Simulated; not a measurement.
# Angle-resolved view of monolayer T-PtSe2, part 2 of 3

Wanted: the bands by layer, the work function or ionisation potential, and valence spectra of monolayer T-PtSe2.

From the literature, measured:
- Work function, average local work function of 1H domains: 4.82 eV (STM I(z) spectroscopy; 1H domains in patterned 1H/1T monolayer on Pt(111); Local work function from STM I(z) spectra, averaged over small 1H domains in a patterned, Se-deficient 1H/1T film on Pt(111); free-standing 1H unstable.). “Intrinsically patterned two-dimensional materials for selective adsorption of molecules and nanoclusters”, 2020, arxiv:2004.02433.
- Band energy, valence band maximum of the first layer, energy below the Fermi level: 1.47 eV (scanning tunnelling spectroscopy; MBE-grown first layer on HOPG; 77 K; Relative to the Fermi level, which depends on substrate and doping; not an intrinsic band energy). “Precise Layer-Dependent Electronic Structure of MBE-Grown PtSe2”, 2021, arxiv:2105.03334.
- Band energy, conduction band minimum above the Fermi level, 1 ML: 0.24 eV (scanning tunnelling spectroscopy; MBE-grown monolayer islands on bilayer graphene; relative to Fermi level, set by substrate work function and charge transfer from graphene; average over islands). “Atomic-layer controlled THz Spintronic emission from Epitaxially grown Two dimensional PtSe2/ferromagnet heterostructures”, 2023, arxiv:2305.06895.

DFT, PBEsol, plane-wave PAW, default files, scalar-relativistic (the session's first sound run).

So far. Step 2 (The crystal that the slab is cut from): The DOS rests on a finite mesh, so a small value at the Fermi level is uncertain. At the Fermi level the DOS is 0.28 states/eV a cell, and on the broadened curves Se 4p holds 70 % of the total there.

**3. Relaxing the atoms**

System of this step: PtSe2. The cell holds 3 atoms: 2 Se and 1 Pt. Its edges and angles: a = 3.724 Å, b = 3.724 Å, c = 17.531 Å, α = 90.0°, β = 90.0°, γ = 120.0°. It derives from PtSe2. How the cell was made: sheets cut from a layered crystal; 1 sheet. Regions: L1, 1 atom (1 Se); L2, 1 atom (1 Pt); L3, 1 atom (1 Se). Vacuum lies along c.

Levels and vacuum steps follow bond lengths, so the atoms are relaxed first. A dispersion term is on.

The input, input.yaml:

```yaml
crystal:
  lattice:
    - [3.724, 0.0, 0.0]
    - [-1.862, 3.225078604, 0.0]
    - [0.0, 0.0, 17.531]
  atoms:
    - { symbol: Se, position: [0.333333333, 0.666666667, 0.572186413] }
    - { symbol: Pt, position: [0.0, 0.0, 0.5] }
    - { symbol: Se, position: [0.666666667, 0.333333333, 0.427813587] }
kpoints:
  mp_grid: { grid: [6, 6, 1] }
scf:
  occupations: { method: fermi_dirac, width: 0.02 }
  n_extra_bands: 8
hamiltonian:
  xc: pbesol
  pseudopotentials: { kind: paw }
  dispersion: d3bj
output:
  forces: true
  write_potential: true
  volumetric_format: []
relax:
  f_tol: 0.03
  max_steps: 45
```

The run is started by

```console
$ dft run input.yaml --threads 4 --pin off --max-ram 10240MiB --backend cpu --events-out ev --progress --plain --runs-dir out
```

Numbers of over 12 decimals in the logs are rounded to 6 here.

What it wrote:

```text
[...]
Crystal: 3 atoms, lattice volume = 210.551 Å³
Basis set: ecut = 420 eV, 4127 PW (Γ), exchange–correlation on 50×50×240 points (8 copies of the dense FFT grid, shifted against one another)
Bands: 33, of which v1, the nominal top of the filled ones, is band 25 counted from 1 (24 counted from 0)
Symmetry: 12 space group operations
[...]
k-points: 7 of 36
[...]
SCF iter   1: F=—  HF=-23234.032532 eV  |F-HF|=—  |Δ(HF+E_count)|=         —  Δρ=2.05e-3  dr2=8.00e-3  ethr=1.77e-3  ⟨swp⟩=8.4  Hψ=1096  notcnv=0  defer=1
[...]
SCF iter   6: F=-23234.030148 eV  HF=-23234.030148 eV  |F-HF|=2.76e-7  |Δ(HF+E_count)|=   2.18e-6  Δρ=1.12e-5  dr2=2.26e-7  ethr=5.17e-9  ⟨swp⟩=9.0  Hψ=1690  notcnv=0
SCF 1 converged in 6 iterations: F = -23234.030148 eV  dr2 = 2.26e-7
[...]
relax step   1: F+E_penalty+E_count = -23234.03014815 eV  Δ(F+E_penalty+E_count) = +0.000e0 eV  max|allowed force component| = 1.440e-1 eV/Å  Δτ_max = 0.0000 Å  (6 SCF iters, dr2 threshold 2.25e-5 eV, accepted)
[...]
iter 1 solved again at ethr=1.72e-6 eV; its pass at ethr=3.10e-3 eV (dr2=8.59e-4 eV) is discarded
[...]
SCF iter   5: F=-23234.030272 eV  HF=-23234.030272 eV  |F-HF|=1.48e-7  |Δ(HF+E_count)|=   1.74e-7  Δρ=1.02e-5  dr2=2.47e-7  ethr=2.59e-9  ⟨swp⟩=10.9  Hψ=1608  notcnv=0
SCF 2 converged in 5 iterations: F = -23234.030272 eV  dr2 = 2.47e-7
relax step   2: F+E_penalty+E_count = -23234.03027247 eV  Δ(F+E_penalty+E_count) = -1.243e-4 eV  max|allowed force component| = 1.370e-1 eV/Å  Δτ_max = 0.0234 Å  (5 SCF iters, dr2 threshold 1.30e-6 eV, accepted)
SCF iter   1: F=—  HF=-23234.031882 eV  |F-HF|=—  |Δ(HF+E_count)|=         —  Δρ=4.30e-4  dr2=2.16e-4  ethr=4.34e-6  ⟨swp⟩=4.3  Hψ=607  notcnv=0  defer=18
[...]
SCF iter   4: F=-23234.031852 eV  HF=-23234.031852 eV  |F-HF|=1.60e-7  |Δ(HF+E_count)|=   4.41e-6  Δρ=2.31e-5  dr2=9.48e-7  ethr=2.35e-9  ⟨swp⟩=10.3  Hψ=1696  notcnv=0
SCF 3 converged in 4 iterations: F = -23234.031852 eV  dr2 = 9.48e-7
relax step   3: F+E_penalty+E_count = -23234.03185186 eV  Δ(F+E_penalty+E_count) = -1.579e-3 eV  max|allowed force component| = 1.200e-3 eV/Å  Δτ_max = 0.0116 Å  (4 SCF iters, dr2 threshold 1.17e-6 eV, accepted)
[...]
SCF iter   4: F=-23234.031852 eV  HF=-23234.031852 eV  |F-HF|=4.09e-9  |Δ(HF+E_count)|=   2.71e-8  Δρ=9.26e-7  dr2=1.68e-9  ethr=2.00e-10  ⟨swp⟩=9.6  Hψ=1359  notcnv=0
SCF 4 converged in 4 iterations: F = -23234.031852 eV  dr2 = 1.68e-9
relax step   4: F+E_penalty+E_count = -23234.03185215 eV  Δ(F+E_penalty+E_count) = -2.849e-7 eV  max|allowed force component| = 1.132e-3 eV/Å  Δτ_max = 0.0000 Å  (4 SCF iters, accepted)
NSCF: frozen V_eff on 7 k-points
the band table was solved once a step of the walk had ended and its energy, with any forces and stress, was formed, with the checks that follow a solve (1397 applications of the Hamiltonian). They found nothing against the state; the energy, forces and stress were not computed again (output.eigenvalues in the input reference)
SCF converged after 4 iterations
Free energy (F): -23234.031852 eV
[...]
Internal energy: -23234.031852 eV  (E = F + TS)
E sigma→0 (E₀):  -23234.031852 eV
Fermi energy:    0.240820 eV
[...]
--- Forces (eV/Å), atoms counted from 1 ---
  atom   1  Se    -0.00000000    -0.00000000     0.00113207
  atom   2  Pt     0.00000000     0.00000000     0.00000000
  atom   3  Se     0.00000000     0.00000000    -0.00113207
  max |Σ_I F_I| component: 1.16e-18 eV/Å
--- Band table (eV; the first three rows and the last of 7) ---
  k-point 0: bands = [... 21 lower, -1.7810, -1.1752, -0.6484, -0.6484, 2.4667, 2.4667, 4.0205, 4.6381, ... 4 higher]
  k-point 1: bands = [... 21 lower, -2.5603, -0.8086, -0.7270, -0.7261, 1.0782, 2.1295, 4.8366, 5.2299, ... 4 higher]
  k-point 2: bands = [... 21 lower, -2.9233, -1.9841, -1.5381, -1.1249, 1.2277, 2.0951, 4.3813, 5.9874, ... 4 higher]
  k-point 6: bands = [... 21 lower, -3.2147, -2.8575, -1.5987, -1.5987, 1.2486, 1.2486, 5.6567, 7.6668, ... 4 higher]
--- Relaxed structure (4 steps of the walk, 4 accepted, 0 SCFs on fresh bases) ---
  F+E_penalty+E_count = -23234.03185215 eV   max|allowed force component| = 1.132e-3 eV/Å
  atoms:
    - { symbol: Se, position: [0.333333, 0.666667, 0.572858] }
    - { symbol: Pt, position: [0, 0, 0.500000] }
    - { symbol: Se, position: [0.666667, 0.333333, 0.427142] }
```

It took 4.8 s on 4 threads of Intel Xeon at 2.70GHz, shared host; peak memory 0.55 GiB.

Step by step:

| step | energy less that of the first step (eV) | largest force component (eV/Å) |
| --- | --- | --- |
| 1 | 0.0000 | 0.1440 |
| 2 | -0.0001 | 0.1370 |
| 3 | -0.0017 | 0.0012 |
| 4 | -0.0017 | 0.0011 |

The run keeps the 12 symmetry operations that it works with, so distortions that break them were not tested.

The atoms that moved most (Å):

| atom | dx | dy | dz | length |
| --- | --- | --- | --- | --- |
| Se3 | 0.000 | 0.000 | -0.012 | 0.012 |
| Se1 | 0.000 | 0.000 | 0.012 | 0.012 |

Final coordinates:

```cif
data_structure
_symmetry_space_group_name_H-M 'P 1'
_symmetry_Int_Tables_number 1
_cell_length_a 3.7240
_cell_length_b 3.7240
_cell_length_c 17.5310
_cell_angle_alpha 90.000
_cell_angle_beta 90.000
_cell_angle_gamma 120.000
_cell_volume 210.55
loop_
_atom_site_label
_atom_site_type_symbol
_atom_site_fract_x
_atom_site_fract_y
_atom_site_fract_z
_atom_site_occupancy
Se1 Se 0.33333 0.66667 0.57286 1
Pt2 Pt 0.00000 0.00000 0.50000 1
Se3 Se 0.66667 0.33333 0.42714 1
```

This step gave:

- free energy: -23234.0319 eV
- Fermi energy: 0.2408 eV
- gap on the k-mesh: 1.675 eV
- ionisation potential, upper face: 5.751 eV
- upper vacuum level less the lowest empty level (Kohn–Sham affinity): 4.076 eV
- ionisation potential, lower face: 5.751 eV

The relaxation ends 0.6 meV an atom lower, with a largest force component of 0.0011 eV/Å.

**4. Layer-resolved bands, DOS and potential**

The main run: bands along the zone's path, the projected DOS and the planar potential.

The input, input.yaml:

```yaml
crystal:
  lattice:
    - [3.7240000002, 0.0, 0.0]
    - [-1.8620000001, 3.2250786038, 0.0]
    - [0.0, 0.0, 17.531]
  atoms:
    - { symbol: Se, position: [0.3333333333, 0.6666666667, 0.5728583409] }
    - { symbol: Pt, position: [0.0, 0.0, 0.5] }
    - { symbol: Se, position: [0.6666666667, 0.3333333333, 0.4271416591] }
kpoints:
  mp_grid: { grid: [12, 12, 1] }
scf:
  occupations: { method: fermi_dirac, width: 0.02 }
  n_extra_bands: 8
hamiltonian:
  xc: pbesol
  pseudopotentials: { kind: paw }
output:
  forces: true
  write_potential: true
  volumetric_format: []
  efg: { contact_densities: true }
  dos:
    projected: true
    de: 0.05
    e_range: [-30, 12]
    method: { smearing: { sigma: 0.12, scheme: gaussian } }
  eigenstates:
    kpoints:
      - [0.33333333, 0.33333333, 0.0]
      - [0.31666667, 0.31666667, 0.0]
      - [0.3, 0.3, 0.0]
      - [0.28333333, 0.28333333, 0.0]
      - [0.26666667, 0.26666667, 0.0]
      - [0.25, 0.25, 0.0]
      # [... 40 more points ...]
      - [0.36666667, 0.26666667, 0.0]
      - [0.35, 0.3, 0.0]
    e_range: [-8.0, 6.0]
    unfold:
      supercell_matrix: [[1, 0, 0], [0, 1, 0], [0, 0, 1]]
      layers:
        axis: 3
        edges: [0.198974, 0.398621, 0.465775, 0.534225, 0.601379, 0.801026]
```

What it wrote:

```text
[...]
Crystal: 3 atoms, lattice volume = 210.551 Å³
Basis set: ecut = 420 eV, 4127 PW (Γ), exchange–correlation on 50×50×240 points (8 copies of the dense FFT grid, shifted against one another)
Bands: 33, of which v1, the nominal top of the filled ones, is band 25 counted from 1 (24 counted from 0)
Symmetry: 12 space group operations
[...]
k-points: 19 of 144
[...]
SCF iter   1: F=—  HF=-23233.340354 eV  |F-HF|=—  |Δ(HF+E_count)|=         —  Δρ=1.96e-3  dr2=7.04e-3  ethr=1.77e-3  ⟨swp⟩=8.5  Hψ=3013  notcnv=0  defer=1
[...]
SCF iter   7: F=-23233.338291 eV  HF=-23233.338291 eV  |F-HF|=9.78e-9  |Δ(HF+E_count)|=   3.35e-7  Δρ=2.29e-6  dr2=1.05e-8  ethr=2.00e-10  ⟨swp⟩=18.2  Hψ=4791  notcnv=0
SCF 1 converged in 7 iterations: F = -23233.338291 eV  dr2 = 1.05e-8
[...]
WARN: The output density's exchange-correlation potential varies sharply where the density is thin. Do not read a vacuum level from v_tot or v_xc, or from such a field of the output density. On a cell that repeats whose density bears no net charge and no dipole along the vacuum's axis use v_es (v_loc + v_h of the components); under efield.dipole_correction with no amplitude use v_es + v_field, which holds any externa [...]
SCF converged after 7 iterations
Free energy (F): -23233.338291 eV
[...]
Internal energy: -23233.338291 eV  (E = F + TS)
E sigma→0 (E₀):  -23233.338291 eV
Fermi energy:    0.113164 eV
[...]
--- Forces (eV/Å), atoms counted from 1 ---
  atom   1  Se    -0.00000000     0.00000000     0.05447007
  atom   2  Pt     0.00000000     0.00000000     0.00000000
  atom   3  Se    -0.00000000    -0.00000000    -0.05447007
  max |Σ_I F_I| component: 1.39e-17 eV/Å
[...]
atom   1  Se V_zz =   -10.656281   η = 0.0000   by run symmetry: allowed
            electrostatic potential = -4700.830038 V   contact ρ = 262405.778839 e/Å³
  atom   2  Pt V_zz =    +7.775049   η = 0.0000   by run symmetry: allowed
            electrostatic potential = -16100.360450 V   contact ρ = 12069399.487520 e/Å³
  atom   3  Se V_zz =   -10.656281   η = 0.0000   by run symmetry: allowed
            electrostatic potential = -4700.830038 V   contact ρ = 262405.778839 e/Å³
--- Band table (eV; the first three rows and the last of 19) ---
  k-point 0: bands = [... 21 lower, -1.7756, -1.1739, -0.6435, -0.6435, 2.4724, 2.4724, 4.0228, 4.6409, ... 4 higher]
  k-point 1: bands = [... 21 lower, -2.0565, -1.0345, -0.6650, -0.6416, 1.9474, 2.3505, 4.2881, 4.8954, ... 4 higher]
  k-point 2: bands = [... 21 lower, -2.5546, -0.8045, -0.7238, -0.7219, 1.0835, 2.1352, 4.8382, 5.2304, ... 4 higher]
  k-point 18: bands = [... 21 lower, -3.2094, -2.8520, -1.5938, -1.5938, 1.2527, 1.2527, 5.6619, 7.6696, ... 4 higher]
```

Run time: 7.9 s. Hardware: 4 threads; peak memory 0.67 GiB; 26 s of CPU time.

Numbers from this step:

| Property | Result |
| --- | --- |
| free energy | -23233.3383 eV |
| Fermi energy | 0.1132 eV |
| gap on the k-mesh | 1.402 eV |
| zero of energy | valence-band maximum |
| ionisation potential, upper face | 5.725 eV |
| upper vacuum level less the lowest empty level (Kohn–Sham affinity) | 4.362 eV |
| ionisation potential, lower face | 5.725 eV |
| gap on the path | 1.363 eV |

A(k,E), total over k along the path and E. Zero: valence-band maximum.

Ten even steps from '0' (0.03 eV⁻¹) to '9' (3.99 eV⁻¹), each cell a mean:
```
000000000133333200133322320000
000000000001220000000011000000
000000000000000000000000000000
000000000003531000000000000000
000000001354245333333345520000
333333333320001200013322246433
443334443100000132331000000234
000000000000000001000000000000
000000000000000000000000000000
000133359987778997410000000000
233211562134443224754100001222
543246200013332000144433466556
012541001320002320013456411000
556433332000000023334589976655
221000001356766421223321232222
765432356521111353221211136667
112455420000000013333356665211
124444442100000123455543221331
864457778999999987642211123358
333320011122222111123100001333
000000000000000000000233332000
000000000000000000000000000000
```
Columns: k along the path (Å⁻¹) from 0 to 2.66; rows upwards: E (eV) from -6.99 to 5.18.

A(k,E), top over k along the path and E. Zero: valence-band maximum.

Values in eV⁻¹, 12 rows by 16 columns, each cell a mean:
```
0.00 0.00 0.01 0.01 0.04 0.24 0.33 0.30 0.12 0.03 0.13 0.16 0.16 0.12 0.01 0.00
0.00 0.00 0.01 0.01 0.01 0.02 0.05 0.03 0.01 0.01 0.01 0.01 0.02 0.01 0.01 0.00
0.02 0.07 0.06 0.02 0.07 0.13 0.13 0.14 0.09 0.08 0.09 0.15 0.19 0.18 0.08 0.02
0.20 0.14 0.15 0.18 0.11 0.03 0.01 0.01 0.08 0.10 0.12 0.05 0.02 0.03 0.13 0.20
0.01 0.01 0.02 0.04 0.05 0.03 0.03 0.03 0.04 0.04 0.01 0.01 0.01 0.01 0.01 0.01
0.06 0.09 0.12 0.23 0.31 0.32 0.31 0.32 0.32 0.29 0.18 0.07 0.01 0.02 0.04 0.05
0.12 0.12 0.16 0.06 0.03 0.08 0.11 0.10 0.05 0.02 0.10 0.16 0.21 0.21 0.16 0.13
0.09 0.07 0.02 0.03 0.04 0.01 0.01 0.01 0.03 0.05 0.05 0.10 0.10 0.07 0.07 0.09
0.16 0.14 0.11 0.07 0.04 0.01 0.01 0.01 0.02 0.04 0.06 0.09 0.11 0.14 0.16 0.17
0.05 0.06 0.08 0.11 0.11 0.06 0.03 0.04 0.09 0.12 0.11 0.09 0.08 0.07 0.06 0.05
0.07 0.06 0.07 0.06 0.06 0.10 0.12 0.11 0.07 0.06 0.06 0.03 0.01 0.02 0.05 0.07
0.00 0.00 0.00 0.00 0.00 0.00 0.00 0.00 0.00 0.00 0.00 0.02 0.04 0.03 0.01 0.00
```
Columns: k along the path (Å⁻¹) from 0 to 2.66; rows upwards: E (eV) from -6.99 to 5.18.

A(k,E), middle over k along the path and E. Zero: valence-band maximum.

Ten even steps from '_' (0.01 eV⁻¹) to '@' (2.53 eV⁻¹), each cell a mean:
```
______________________________________..............________
____________________________________________________________
____________________________________________________________
______________________..::..________________________________
__________________..::::..::::..............::--::..________
..::::::::::..........________..________::::......::--::::..
::::::....::::::..______________....::::______________..::::
____________________________________________________________
____________________________________________________________
______........::==--::......::--==::..______________________
..::::..__..----..__..........____::==::::____________..::..
++--::::::--..________......__________--::::....::--======++
____..--::________....________....______::------::..________
::--========--::..______________..::::::--++%%@@@@##**==--::
::::..____________::**######**==::....::--==::....::....::::
****==--::..::==++==::......::--==--::........____..==++****
....::------::..__________________::::::::..----====--......
__..::::--------::..____________..::--------::::::....::..__
==------==++++**##%%%%%%%%%%%%%%##**++--::..........::::--==
..........______....::::::::::........::::..__________......
__________________________________________..::::::....______
____________________________________________________________
```
Columns: k along the path (Å⁻¹) from 0 to 2.66; rows upwards: E (eV) from -6.99 to 5.18.

Peaks of A(k,E) at the labelled points: for each region the eleven nearest the zero at most, each over 6 % of that point's highest, and the highest may be left out; weight and spread sum the levels within three half widths or 0.3 eV, so near peaks share levels. Peaks of the spectral function, the first 40 of 67 rows:

| point | weight on | E (eV) | A (1/eV) | weight near the peak | rms spread of levels (eV) |
| --- | --- | --- | --- | --- | --- |
| K | total | -5.43 | 3.574 | 1 | 0 |
| K | total | -5.03 | 6.567 | 2 | 0 |
| K | total | -3.49 | 6.418 | 2 | 0 |
| K | total | -2.61 | 3.538 | 1 | 0 |
| K | total | -2.25 | 3.496 | 1 | 0 |
| K | total | -0.99 | 6.391 | 2 | 0 |
| K | total | 1.85 | 6.383 | 2 | 0 |
| K | top | -5.43 | 0.149 | 0.042 | 0 |
| K | top | -5.03 | 0.228 | 0.068 | 0 |
| K | top | -3.49 | 0.599 | 0.188 | 0 |
| K | top | -2.25 | 0.313 | 0.095 | 0 |
| K | top | -0.99 | 0.559 | 0.175 | 0 |
| K | top | 1.85 | 0.78 | 0.245 | 0 |
| K | middle | -5.43 | 0.978 | 0.258 | 0 |
| K | middle | -5.03 | 2.52 | 0.773 | 0 |
| K | middle | -3.49 | 3.946 | 1.236 | 0 |
| K | middle | -2.61 | 2.084 | 0.628 | 0 |
| K | middle | -0.99 | 3.596 | 1.129 | 0 |
| K | middle | 1.85 | 2.356 | 0.738 | 0 |
| Γ | total | -5.29 | 7.376 | 3 | 0.072 |
| Γ | total | -2.93 | 6.408 | 2 | 0 |
| Γ | total | -1.17 | 3.33 | 1 | 0 |
| Γ | total | -0.57 | 3.499 | 1 | 0 |
| Γ | total | -0.05 | 6.517 | 2 | 0 |
| Γ | total | 3.07 | 6.408 | 2 | 0 |
| Γ | total | 4.63 | 3.315 | 1 | 0 |
| Γ | top | -5.15 | 0.452 | 0.157 | 0.053 |
| Γ | top | -1.17 | 0.365 | 0.108 | 0 |
| Γ | top | -0.57 | 0.751 | 0.229 | 0 |
| Γ | top | -0.05 | 0.483 | 0.143 | 0 |
| Γ | top | 3.07 | 0.54 | 0.167 | 0 |
| Γ | top | 4.61 | 0.969 | 0.299 | 0 |
| Γ | middle | -5.29 | 4.435 | 1.71 | 0.067 |
| Γ | middle | -2.93 | 4.421 | 1.385 | 0 |
| Γ | middle | -1.17 | 0.93 | 0.28 | 0 |
| Γ | middle | -0.57 | 0.859 | 0.252 | 0 |
| Γ | middle | -0.05 | 0.727 | 0.215 | 0 |
| Γ | middle | 3.07 | 2.047 | 0.641 | 0 |
| Γ | middle | 4.63 | 0.362 | 0.106 | 0 |
| M | total | -6.27 | 3.198 | 1 | 0 |

The DOS has structure finer than the step of the table below, so its rows give means over 1 eV, whole bins alone (the curve runs from -16.0 to 7.43 eV). Peaks (eV: height): total -12.4: 7.12, -5.0: 6.82, -3.7: 6.28, -2.3: 7.45; Pt 5d -5.0: 3.83, -3.7: 3.31, -2.3: 5.22, 2.3: 1.29; Se 4p -5.0: 2.80, -3.7: 2.62, -0.2: 3.73, 2.3: 2.93; Se 4s -12.4: 6.39; Pt 6s -2.3: 0.364, 5.0: 0.483, 5.6: 0.500, 6.1: 0.662.

* holds the states left over by the projection beside any projected weight of its own. The DOS by E, zero at the valence-band maximum; means over each step; values in states/eV/cell:

| E (eV) | total | Pt 5d | Se 4p | Se 4s | Pt 6s | Pt 6p* |
| --- | --- | --- | --- | --- | --- | --- |
| -15 | 2.0e-5 | 0 | 0 | 1.3e-5 | 6.7e-6 | 0 |
| -14 | 0.498 | 0.00371 | 0.0206 | 0.338 | 0.134 | 5.8e-4 |
| -13 | 1.67 | 0.101 | 0.0509 | 1.38 | 0.130 | 0.00379 |
| -12 | 1.83 | 0.155 | 0.0137 | 1.65 | 0.00265 | 0.00327 |
| -11 | 0 | 0 | 0 | 0 | 0 | 0 |
| -10 | 0 | 0 | 0 | 0 | 0 | 0 |
| -9 | 0 | 0 | 0 | 0 | 0 | 0 |
| -8 | 0 | 0 | 0 | 0 | 0 | 0 |
| -7 | 5.6e-4 | 1.4e-4 | 3.0e-4 | 1.1e-5 | 1.0e-4 | 5.6e-6 |
| -6 | 1.01 | 0.256 | 0.540 | 0.0287 | 0.175 | 0.0113 |
| -5 | 4.20 | 2.17 | 1.78 | 0.114 | 0.107 | 0.0384 |
| -4 | 3.01 | 1.52 | 1.29 | 0.0985 | 0.0718 | 0.0358 |
| -3 | 1.95 | 1.41 | 0.461 | 0.0388 | 0.0230 | 0.0195 |
| -2 | 3.09 | 1.89 | 0.965 | 0.0813 | 0.121 | 0.0389 |
| -1 | 2.80 | 0.894 | 1.81 | 0.0291 | 0.0132 | 0.0571 |
| 0 | 1.93 | 0.315 | 1.58 | 0.00417 | 5.3e-4 | 0.0332 |
| 1 | 0.164 | 0.0526 | 0.0981 | 0.00709 | 1.1e-4 | 0.00588 |
| 2 | 2.98 | 0.882 | 1.91 | 0.0862 | 0.00363 | 0.0990 |
| 3 | 0.856 | 0.234 | 0.597 | 0.00534 | 3.6e-4 | 0.0190 |
| 4 | 0.00273 | 3.0e-5 | 3.9e-4 | 2.7e-4 | 9.7e-4 | 0.00108 |
| 5 | 0.981 | 0.0136 | 0.178 | 0.0282 | 0.266 | 0.495 |
| 6 | 2.59 | 0.0169 | 0.302 | 0.0398 | 0.434 | 1.80 |

[end of part 2 of 3]

[Logs are printed without paths, hosts, clocks, repeated set-up lines and the standing remarks that a program may print on its own settings, such as how far it seeks lower states.]

[Hosts, paths, dates, database ids (printed as entryN), source tags and the programs' standing remarks are cut or masked in the printed files.]

[Maps of the electrostatic potential energy from the program leave out the sawtooth potential of an applied field or a dipole correction, so their vacuum need not be flat; work functions include it.]
